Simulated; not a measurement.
# vanadium_Ca in CaC2 (C2/m), charge −1

How does the lattice of CaC2 (C2/m) respond to vanadium_Ca at charge −1, and which states lie at the filling edge? The model is a cell of 48 host atoms with 1 Ca taken out and 1 V put in.

Program: an electronic-structure code. Level of theory: plane-wave PAW DFT, LDA; relaxation and single points of a defect supercell at fixed charge in a uniform background. Results are calculated unless marked as measured.

**1. Starting point**

The cell holds 48 atoms: 15 Ca, 1 V and 32 C. Its edges and angles: a = 12.020 Å, b = 9.262 Å, c = 12.020 Å, α = 99.4°, β = 144.0°, γ = 94.8°. It derives from CaC2 (space group C2/m). Nearest the centre at fractional (0.627, 0.527, 0.401): V6 at 0.00 Å, C45 at 2.51 Å, C23 at 2.54 Å, C19 at 2.54 Å, C44 at 2.63 Å, C48 at 2.63 Å, C27 at 2.68 Å, C22 at 2.68 Å. The cell carries charge −1.

The host's dielectric constants go in as inputs: principal values (3.70, 4.21, 4.34) for the electrons alone, principal values (8.41, 9.15, 10.14) with the ions, from a response run on this crystal (DFPT, PBEsol) at that run's own cell.

The cell's shortest repeat is 7.4 Å.

**2. Geometry, LDA**

Each atom starts 0.08 Å or so off its site in a random direction: a symmetric start keeps its symmetry, and would miss off-centre moves and Jahn–Teller distortions. Forces are taken at the zone centre alone. The cell holds 1 electron more than the neutral one, with a uniform background that keeps it neutral on the whole.

The input, qm1.relax_smeared/input.yaml:

```yaml
crystal:
  lattice:
    - [-9.0656859, 3.71845014, 6.96194584]
    - [4.85255572, -3.71845014, 6.95712565]
    - [9.0656859, 3.71845014, -6.96194584]
  atoms:
    - { symbol: Ca, position: [0.12668746, 0.02747533, 0.40078786] }
    - { symbol: Ca, position: [0.12668746, 0.52747533, 0.90078786] }
    - { symbol: Ca, position: [0.37668746, 0.27747533, 0.90078786] }
    - { symbol: Ca, position: [0.37668746, 0.77747533, 0.40078786] }
    - { symbol: Ca, position: [0.62668746, 0.02747533, 0.90078786] }
    - { symbol: V, position: [0.62668746, 0.52747533, 0.40078786] }
    - { symbol: Ca, position: [0.87668746, 0.27747533, 0.40078786] }
    - { symbol: Ca, position: [0.87668746, 0.77747533, 0.90078786] }
    - { symbol: Ca, position: [0.12331254, 0.22252467, 0.09921214] }
    - { symbol: Ca, position: [0.12331254, 0.72252467, 0.59921214] }
    - { symbol: Ca, position: [0.37331254, 0.47252467, 0.59921214] }
    - { symbol: Ca, position: [0.37331254, 0.97252467, 0.09921214] }
    - { symbol: Ca, position: [0.62331254, 0.22252467, 0.59921214] }
    - { symbol: Ca, position: [0.62331254, 0.72252467, 0.09921214] }
    - { symbol: Ca, position: [0.87331254, 0.47252467, 0.09921214] }
    - { symbol: Ca, position: [0.87331254, 0.97252467, 0.59921214] }
    - { symbol: C, position: [0.03294441, 0.07335508, 0.54041067] }
    - { symbol: C, position: [0.03294441, 0.57335508, 0.04041067] }
    - { symbol: C, position: [0.28294441, 0.32335508, 0.04041067] }
    - { symbol: C, position: [0.28294441, 0.82335508, 0.54041067] }
    - { symbol: C, position: [0.53294441, 0.07335508, 0.04041067] }
    - { symbol: C, position: [0.53294441, 0.57335508, 0.54041067] }
    - { symbol: C, position: [0.78294441, 0.32335508, 0.54041067] }
    - { symbol: C, position: [0.78294441, 0.82335508, 0.04041067] }
    - { symbol: C, position: [0.21705559, 0.17664492, 0.95958933] }
    - { symbol: C, position: [0.21705559, 0.67664492, 0.45958933] }
    - { symbol: C, position: [0.46705559, 0.42664492, 0.45958933] }
    - { symbol: C, position: [0.46705559, 0.92664492, 0.95958933] }
    - { symbol: C, position: [0.71705559, 0.17664492, 0.45958933] }
    - { symbol: C, position: [0.71705559, 0.67664492, 0.95958933] }
    - { symbol: C, position: [0.96705559, 0.42664492, 0.95958933] }
    - { symbol: C, position: [0.96705559, 0.92664492, 0.45958933] }
    - { symbol: C, position: [0.02971284, 0.25503965, 0.22532681] }
    - { symbol: C, position: [0.02971284, 0.75503965, 0.72532681] }
    - { symbol: C, position: [0.27971284, 0.00503965, 0.22532681] }
    - { symbol: C, position: [0.27971284, 0.50503965, 0.72532681] }
    - { symbol: C, position: [0.52971284, 0.25503965, 0.72532681] }
    - { symbol: C, position: [0.52971284, 0.75503965, 0.22532681] }
    - { symbol: C, position: [0.77971284, 0.00503965, 0.72532681] }
    - { symbol: C, position: [0.77971284, 0.50503965, 0.22532681] }
    - { symbol: C, position: [0.22028716, 0.49496035, 0.77467319] }
    - { symbol: C, position: [0.22028716, 0.99496035, 0.27467319] }
    - { symbol: C, position: [0.47028716, 0.24496035, 0.77467319] }
    - { symbol: C, position: [0.47028716, 0.74496035, 0.27467319] }
    - { symbol: C, position: [0.72028716, 0.49496035, 0.27467319] }
    - { symbol: C, position: [0.72028716, 0.99496035, 0.77467319] }
    - { symbol: C, position: [0.97028716, 0.24496035, 0.27467319] }
    - { symbol: C, position: [0.97028716, 0.74496035, 0.77467319] }
  host:
    repeats: [1, 1, 1]
    atoms:
      - { symbol: Ca, position: [0.12668746, 0.02747533, 0.40078786] }
      - { symbol: Ca, position: [0.12668746, 0.52747533, 0.90078786] }
      # ... 46 more atoms of the perfect host
total_charge: -1
basis:
  ecutwfc: 420
  xc_grid: 2
hamiltonian:
  xc: lda
kpoints:
  mp_grid: { grid: [1, 1, 1] }
scf:
  occupations: { method: fermi_dirac, width: 0.01 }
  max_iter: 80
output:
  forces: true
  charged_corrections:
    epsilon: [[4.32, 0.0, -0.05], [0.0, 3.7, 0.0], [-0.05, 0.0, 4.23]]
    static_epsilon: [[8.89, 0.0, 0.78], [0.0, 9.15, 0.0], [0.78, 0.0, 9.66]]
    defect_position: [0.626687, 0.527475, 0.400788]
relax:
  f_tol: 0.01
  max_steps: 80
  random_displacement: { amplitude: 0.08, seed: 7 }
checkpoint:
  write: "../qm1.relax_smeared.run"
  compress: false
  write_wavefunctions: true
  write_every: 100000
```

Launch:

```bash
> dft run input.yaml --threads 4 --pin off --max-ram 7536MiB --backend cpu --events-out ev --progress --plain --runs-dir out
```

Numbers of over 12 decimals in the logs are rounded to 6 here.

Output:

```text
[... repeated set-up lines and file paths are left out, and long positions are rounded to six places ...]
Engine: dft, x86_64-unknown-linux-gnu
Pseudopotentials: kind: paw
Pseudopotential: Ca, paw, valence charge 10, recommended cutoff 420 eV (normal), Ca.paw
Pseudopotential: V, paw, valence charge 13, recommended cutoff 420 eV (normal), V.paw
Pseudopotential: C, paw, valence charge 4, recommended cutoff 420 eV (normal), C.paw
Functional definition: SPW92
  exchange = slater_x
  correlation = pw_c
Crystal: 48 atoms, lattice volume = 720.296 Å³
Basis set: ecut = 420 eV, 14103 PW (Γ), exchange–correlation on 162×128×162 points (8 copies of the dense FFT grid, shifted against one another)
Bands: 194, of which v1, the nominal top of the filled ones, is band 146 counted from 1 (145 counted from 0)
Symmetry: 1 space group operations
k-points: 1
Non-local potential: Ca, projectors of the file, l = 0: 3, l = 1: 2, l = 2: 2
Non-local potential: V, projectors of the file, l = 0: 3, l = 1: 2, l = 2: 3, l = 3: 1
Non-local potential: C, projectors of the file, l = 0: 2, l = 1: 2, l = 2: 1
PAW form: soft (Blöchl's): semilocal exchange-correlation on the pseudo side does not see the compensation charge
PAW frozen core: Ca, regenerated for the run's functional, and the local potential with it (the file was generated under x = pbe(κ = 0.804, μ = 0.219515), c = pbe(β = 0.066725))
PAW frozen core: V, regenerated for the run's functional, and the local potential with it (the file was generated under x = pbe(κ = 0.804, μ = 0.219515), c = pbe(β = 0.066725))
PAW frozen core: C, regenerated for the run's functional, and the local potential with it (the file was generated under x = pbe(κ = 0.804, μ = 0.219515), c = pbe(β = 0.066725))
PAW one-centre angular grid: Ca, 110 points (default); XC on 64 Gauss nodes
PAW one-centre angular grid: V, 590 points (default); XC on 64 Gauss nodes
PAW one-centre angular grid: C, 110 points (default); XC on 64 Gauss nodes
Initial density: superposition of atomic densities (neutral atoms scaled as one to the charged cell's electrons: chi_scale 0, normalization atom), corrected by the library's trained network
Initial wavefunctions: pseudopotential atomic-orbital guess
Functional: x = slater, c = lda
SCF iter   1: F=—  HF=-37206.700729 eV  |F-HF|=—  |Δ(HF+E_count)|=         —  Δρ=1.86e-2  dr2=1.80e0  ethr=1.77e-3  ⟨swp⟩=6.0  Hψ=781  notcnv=0  defer=20
preconditioner: auto → Resta (q_TF=auto, 2.347 Å⁻¹)  ε∞=3.5  [insulator: Δε(μ)=0.158 eV  Ē_g=14.062 eV  σ=0.010 eV  W_gap=1.00  n_scr=162 (ndim 8)  ℏωp=22.1 eV  f_vac=0.000  D(μ)=0.15/eV (n_scr^D=0)  ε∞_Penn≈3.5]
SCF iter   2: F=—  HF=-37206.553413 eV  |F-HF|=—  |Δ(HF+E_count)|=   1.47e-1  Δρ=2.57e-2  dr2=2.94e0  ethr=6.16e-4  ⟨swp⟩=2.0  Hψ=377  notcnv=0  defer=41
SCF iter   3: F=—  HF=-37206.320302 eV  |F-HF|=—  |Δ(HF+E_count)|=   2.33e-1  Δρ=1.28e-2  dr2=5.79e-1  ethr=6.16e-4  ⟨swp⟩=2.0  Hψ=306  notcnv=0  defer=41
SCF iter   4: F=—  HF=-37206.222356 eV  |F-HF|=—  |Δ(HF+E_count)|=   9.79e-2  Δρ=8.80e-3  dr2=2.61e-1  ethr=1.98e-4  ⟨swp⟩=2.0  Hψ=162  notcnv=0  defer=41
SCF iter   5: F=—  HF=-37206.212951 eV  |F-HF|=—  |Δ(HF+E_count)|=   9.40e-3  Δρ=9.68e-3  dr2=2.69e-1  ethr=8.93e-5  ⟨swp⟩=2.0  Hψ=229  notcnv=0  defer=41
SCF iter   6: F=—  HF=-37206.206798 eV  |F-HF|=—  |Δ(HF+E_count)|=   6.15e-3  Δρ=6.35e-3  dr2=1.15e-1  ethr=8.93e-5  ⟨swp⟩=2.0  Hψ=154  notcnv=0  defer=41
SCF iter   7: F=—  HF=-37206.201399 eV  |F-HF|=—  |Δ(HF+E_count)|=   5.40e-3  Δρ=3.23e-3  dr2=3.55e-2  ethr=3.95e-5  ⟨swp⟩=2.0  Hψ=162  notcnv=0  defer=41
SCF iter   8: F=—  HF=-37206.200057 eV  |F-HF|=—  |Δ(HF+E_count)|=   1.34e-3  Δρ=2.07e-3  dr2=1.38e-2  ethr=1.22e-5  ⟨swp⟩=1.0  Hψ=153  notcnv=0  defer=41
SCF iter   9: F=—  HF=-37206.201045 eV  |F-HF|=—  |Δ(HF+E_count)|=   9.87e-4  Δρ=4.17e-3  dr2=6.41e-2  ethr=4.74e-6  ⟨swp⟩=2.0  Hψ=156  notcnv=0  defer=41  recentre
SCF iter  10: F=—  HF=-37206.199019 eV  |F-HF|=—  |Δ(HF+E_count)|=   2.03e-3  Δρ=1.20e-3  dr2=5.84e-3  ethr=4.74e-6  ⟨swp⟩=1.0  Hψ=153  notcnv=0  defer=41
SCF iter  11: F=—  HF=-37206.198924 eV  |F-HF|=—  |Δ(HF+E_count)|=   9.50e-5  Δρ=8.58e-4  dr2=3.22e-3  ethr=2.00e-6  ⟨swp⟩=1.0  Hψ=153  notcnv=0  defer=41
SCF iter  12: F=—  HF=-37206.198854 eV  |F-HF|=—  |Δ(HF+E_count)|=   6.99e-5  Δρ=3.41e-4  dr2=5.07e-4  ethr=1.10e-6  ⟨swp⟩=1.0  Hψ=153  notcnv=0  defer=41
SCF iter  13: F=—  HF=-37206.198749 eV  |F-HF|=—  |Δ(HF+E_count)|=   1.05e-4  Δρ=4.27e-5  dr2=7.23e-6  ethr=1.74e-7  ⟨swp⟩=1.0  Hψ=194  notcnv=0  defer=41
SCF iter  14: F=—  HF=-37206.198749 eV  |F-HF|=—  |Δ(HF+E_count)|=   5.61e-7  Δρ=8.27e-5  dr2=2.08e-5  ethr=2.48e-9  ⟨swp⟩=2.0  Hψ=300  notcnv=0  defer=41
SCF iter  15: F=—  HF=-37206.198748 eV  |F-HF|=—  |Δ(HF+E_count)|=   8.94e-7  Δρ=8.66e-5  dr2=1.95e-5  ethr=2.48e-9  ⟨swp⟩=2.0  Hψ=300  notcnv=0  defer=41
SCF iter  16: F=-37206.198747 eV  HF=-37206.198747 eV  |F-HF|=6.99e-7  |Δ(HF+E_count)|=   8.18e-7  Δρ=1.40e-5  dr2=8.12e-7  ethr=8.56e-10  ⟨swp⟩=2.0  Hψ=373  notcnv=0
SCF 1 converged in 16 iterations: F = -37206.198747 eV  dr2 = 8.12e-7
  greatest PAW one-centre occupation: 0.999 electrons in one spin orbital (limit 2), on the V atom at site 5 (counted from 0), in its partial waves of l = 0
relax step   1: F+E_penalty+E_count = -37206.19874671 eV  Δ(F+E_penalty+E_count) = +0.000e0 eV  max|allowed force component| = 7.566e0 eV/Å  Δτ_max = 0.0000 Å  (16 SCF iters, dr2 threshold 2.50e-6 eV, accepted)
[... the SCF cycles and remarks between the steps are left out from here to the last step ...]
relax step   2: F+E_penalty+E_count = -37210.07773141 eV  Δ(F+E_penalty+E_count) = -3.879e0 eV  max|allowed force component| = 1.294e0 eV/Å  Δτ_max = 0.1996 Å  (12 SCF iters, dr2 threshold 1.00e-4 eV, accepted)
relax step   3: F+E_penalty+E_count = -37210.97525683 eV  Δ(F+E_penalty+E_count) = -8.975e-1 eV  max|allowed force component| = 1.124e0 eV/Å  Δτ_max = 0.1950 Å  (10 SCF iters, dr2 threshold 1.00e-4 eV, accepted)
relax step   4: F+E_penalty+E_count = -37211.34485750 eV  Δ(F+E_penalty+E_count) = -3.696e-1 eV  max|allowed force component| = 9.560e-1 eV/Å  Δτ_max = 0.1985 Å  (11 SCF iters, dr2 threshold 7.90e-5 eV, accepted)
relax step   5: F+E_penalty+E_count = -37211.46890091 eV  Δ(F+E_penalty+E_count) = -1.240e-1 eV  max|allowed force component| = 5.357e-1 eV/Å  Δτ_max = 0.1073 Å  (12 SCF iters, dr2 threshold 1.00e-4 eV, accepted)
relax step   6: F+E_penalty+E_count = -37211.53456875 eV  Δ(F+E_penalty+E_count) = -6.567e-2 eV  max|allowed force component| = 1.110e0 eV/Å  Δτ_max = 0.2000 Å  (11 SCF iters, dr2 threshold 9.01e-5 eV, accepted)
[...]
relax step  27: F+E_penalty+E_count = -37212.75367500 eV  Δ(F+E_penalty+E_count) = -4.010e-1 eV  max|allowed force component| = 1.430e0 eV/Å  Δτ_max = 0.2000 Å  (6 SCF iters, dr2 threshold 1.00e-4 eV, accepted)
relax step  28: F+E_penalty+E_count = -37213.13424912 eV  Δ(F+E_penalty+E_count) = -3.806e-1 eV  max|allowed force component| = 1.468e0 eV/Å  Δτ_max = 0.1940 Å  (6 SCF iters, dr2 threshold 1.00e-4 eV, accepted)
relax step  29: F+E_penalty+E_count = -37213.26177591 eV  Δ(F+E_penalty+E_count) = -1.275e-1 eV  max|allowed force component| = 2.694e-1 eV/Å  Δτ_max = 0.1538 Å  (6 SCF iters, dr2 threshold 1.00e-4 eV, accepted)
relax step  30: F+E_penalty+E_count = -37213.26007591 eV  Δ(F+E_penalty+E_count) = +1.700e-3 eV  max|allowed force component| = 3.367e-1 eV/Å  Δτ_max = 0.1162 Å  (6 SCF iters, dr2 threshold 4.54e-6 eV, rejected (line search))
relax step  31: F+E_penalty+E_count = -37213.30413801 eV  Δ(F+E_penalty+E_count) = -4.236e-2 eV  max|allowed force component| = 9.145e-2 eV/Å  Δτ_max = 0.0566 Å  (7 SCF iters, accepted)
relax step  32: F+E_penalty+E_count = -37213.30381943 eV  Δ(F+E_penalty+E_count) = +3.186e-4 eV  max|allowed force component| = 2.167e-1 eV/Å  Δτ_max = 0.0316 Å  (6 SCF iters, dr2 threshold 5.23e-7 eV, rejected (line search))
relax step  33: F+E_penalty+E_count = -37213.30810475 eV  Δ(F+E_penalty+E_count) = -3.967e-3 eV  max|allowed force component| = 3.352e-2 eV/Å  Δτ_max = 0.0154 Å  (6 SCF iters, accepted)
relax step  34: F+E_penalty+E_count = -37213.30935627 eV  Δ(F+E_penalty+E_count) = -1.252e-3 eV  max|allowed force component| = 7.749e-3 eV/Å  Δτ_max = 0.0237 Å  (6 SCF iters, dr2 threshold 1.29e-7 eV, accepted)
iter 1 solved again at ethr=5.08e-12 eV; its pass at ethr=3.10e-3 eV (dr2=1.48e-8 eV) is discarded
SCF iter   1: F=—  HF=-37213.309356 eV  |F-HF|=—  |Δ(HF+E_count)|=         —  Δρ=1.43e-6  dr2=1.48e-8  ethr=5.08e-12  ⟨swp⟩=1.0  Hψ=542  notcnv=0  defer=42
iter 2 did not close the SCF: its close was put off for the readings that it lacked (scf_convergence_deferred on its scf_iter line)
SCF iter   2: F=-37213.309356 eV  HF=-37213.309356 eV  |F-HF|=2.18e-10  |Δ(HF+E_count)|=  6.26e-10  Δρ=6.70e-7  dr2=3.59e-9  ethr=5.07e-12  ⟨swp⟩=2.0  Hψ=297  notcnv=0  defer=42
iter 3 did not close the SCF: its close was put off for the readings that it lacked (scf_convergence_deferred on its scf_iter line)
SCF iter   3: F=-37213.309356 eV  HF=-37213.309356 eV  |F-HF|=7.28e-12  |Δ(HF+E_count)|=  6.04e-10  Δρ=2.23e-7  dr2=4.89e-10  ethr=1.23e-12  ⟨swp⟩=2.0  Hψ=245  notcnv=0  defer=42
iter 4 did not close the SCF: its close was put off for the readings that it lacked (scf_convergence_deferred on its scf_iter line)
SCF iter   4: F=-37213.309356 eV  HF=-37213.309356 eV  |F-HF|=0.00e0  |Δ(HF+E_count)|=  6.55e-11  Δρ=3.58e-8  dr2=8.39e-12  ethr=1.00e-12  ⟨swp⟩=1.0  Hψ=152  notcnv=0  defer=42
iter 5 did not close the SCF: its close was put off for the readings that it lacked (scf_convergence_deferred on its scf_iter line)
SCF iter   5: F=-37213.309356 eV  HF=-37213.309356 eV  |F-HF|=7.28e-12  |Δ(HF+E_count)|=  7.28e-12  Δρ=1.34e-8  dr2=1.20e-12  ethr=1.00e-12  ⟨swp⟩=1.0  Hψ=152  notcnv=0  defer=42
SCF iter   6: F=-37213.309356 eV  HF=-37213.309356 eV  |F-HF|=1.46e-11  |Δ(HF+E_count)|=    0.00e0  Δρ=7.84e-9  dr2=3.78e-13  ethr=1.00e-12  ⟨swp⟩=1.0  Hψ=350  notcnv=0
SCF 35 converged in 6 iterations: F = -37213.309356 eV  dr2 = 3.78e-13
relax step  35: F+E_penalty+E_count = -37213.30935628 eV  Δ(F+E_penalty+E_count) = -4.824e-9 eV  max|allowed force component| = 7.734e-3 eV/Å  Δτ_max = 0.0000 Å  (6 SCF iters, accepted)
NSCF: frozen V_eff on 1 k-points
the band table was solved once a step of the walk had ended and its energy, with any forces and stress, was formed, with the checks that follow a solve (888 applications of the Hamiltonian). They found nothing against the state; [...]
SCF converged after 6 iterations
Free energy (F): -37213.309356 eV
Harris-Foulkes:  -37213.309356 eV  (|F-HF|=1.46e-11)
Internal energy: -37213.309356 eV  (E = F + TS)
E sigma→0 (E₀):  -37213.309356 eV
Fermi energy:    6.897396 eV
--- Per-component energies (eV) ---
  E_band       = -2428.348715
  E_kinetic    = 7297.752435
  E_local      = -16445.662826  (includes V_loc(G=0)·N_el)
  E_nonlocal   = 1892.540855
  E_hartree    = 5415.110949
  E_xc         = -3670.674840
  E_vxc        = -4594.591748  (∫ρ·V_xc dr)
  E_paw        = -16227.260260  (= ΣΔE_a)
  E_vpaw       = -1408.609751  (= ΣTr[D̂ρ^β])
  E_aug_tail   = 0.000420  (compensation charges beyond the density's cutoff)
  E_ewald      = -15481.720365
  E_core_change = 6.604277  (= ΣΔE_core)
  E_smearing   = -0.000000  (= −TS)
  E_closure    = -0.000000  (closes the sum)
  E_deformation_potential = -14.973274  (in the stress; not in F)
  Σ components = -37213.309356   (vs F -37213.309356, Δ=0.00e0)
--- Forces (eV/Å), atoms counted from 1 ---
  atom   1  Ca    -0.00020698     0.00014131     0.00130847
  atom   2  Ca     0.00541715     0.00066764     0.00009660
  [... 3 atoms left out ...]
  atom   6  V      0.00155999    -0.00523774     0.00256026
  [... 12 atoms left out ...]
  atom  19  C      0.00131115     0.00048137    -0.00158203
  [... 2 atoms left out ...]
  atom  22  C     -0.00084449     0.00036515     0.00106141
  atom  23  C     -0.00028251     0.00108245    -0.00379082
  [... 3 atoms left out ...]
  atom  27  C      0.00457792    -0.00057359    -0.00445176
  [... 6 atoms left out ...]
  atom  34  C      0.00089280     0.00208794     0.00119597
  [... 3 atoms left out ...]
  atom  38  C      0.00455878    -0.00165294    -0.00076144
  [... 5 atoms left out ...]
  atom  44  C     -0.00166368     0.00574093    -0.00216674
  atom  45  C      0.00621462     0.00227756    -0.00517710
  [... 2 atoms left out ...]
  atom  48  C      0.00077685    -0.00108353     0.00234175
  max |Σ_I F_I| component: 3.56e-6 eV/Å
--- Charged-cell corrections in eV (Makov–Payne, q = -1.000 e, ε = [[8.890, 0.000, 0.780], [0.000, 9.150, 0.000], [0.780, 0.000, 9.660]]) ---
  F (periodic)     = -37213.309356  (uncorrected; the corrections below are reported, never added to it)
  E_corr1          = +0.230997  (monopole, q²α_M/2ε̄L, of the cell on which ε is isotropic)
  F Makov-Payne    = -37213.078359  (F + E_corr1; no measured alignment; for a localised charge, not one spread in a band: unchecked)
  no potential alignment in this run, which stands beside a crystal: run the host's input off dft write-host-input, and read the two finished runs by dft place-levels (neither reads a slab, a wire or a sheet, whose cell leaves a vacuum)
--- Band table (eV) ---
  k-point 0: bands = ["-56.6384", "-33.6304", "-33.6193", "-33.5818", [... 186 left out ...] "11.4082", "11.4820", "11.5860", "11.5905"]
--- Relaxed structure (35 steps of the walk, 30 accepted, 0 SCFs on fresh bases) ---
  F+E_penalty+E_count = -37213.30935628 eV   max|allowed force component| = 7.734e-3 eV/Å
  atoms:
    - { symbol: Ca, position: [0.123552, 0.023816, 0.397102] }
    - { symbol: Ca, position: [0.121168, 0.509660, 0.885002] }
    [... 3 atoms left out ...]
    - { symbol: V, position: [0.604451, 0.500071, 0.392506] }
    [... 12 atoms left out ...]
    - { symbol: C, position: [0.349747, 0.324620, 0.109623] }
    [... 2 atoms left out ...]
    - { symbol: C, position: [0.549139, 0.577954, 0.525311] }
    - { symbol: C, position: [0.711945, 0.324677, 0.471841] }
    [... 3 atoms left out ...]
    - { symbol: C, position: [0.476169, 0.426041, 0.446817] }
    [... 6 atoms left out ...]
    - { symbol: C, position: [0.060861, 0.784211, 0.798070] }
    [... 3 atoms left out ...]
    - { symbol: C, position: [0.483055, 0.784162, 0.220059] }
    [... 5 atoms left out ...]
    - { symbol: C, position: [0.523957, 0.673909, 0.284901] }
    - { symbol: C, position: [0.698575, 0.502651, 0.300702] }
    [... 2 atoms left out ...]
    - { symbol: C, position: [0.885769, 0.673949, 0.646828] }
```

The job ended after 76 s (4 threads of Intel Xeon Platinum 8488C (Sapphire Rapids), shared host; peak memory 0.89 GiB).

(Continued in part 2 of 2.)

[Logs are printed without paths, hosts, clocks, repeated set-up lines and the standing remarks that a program may print on its own settings, such as how far it seeks lower states.]

[Hosts, paths, dates, database ids (printed as entryN), source tags and the programs' standing remarks are cut or masked in the printed files.]

[A defect's name tells the site on which it was built; relaxed atoms can leave that site.]

[For some hosts the program warned that the k-mesh of the response run may be too coarse for force constants and the static dielectric constant; such warnings are not shown here.]
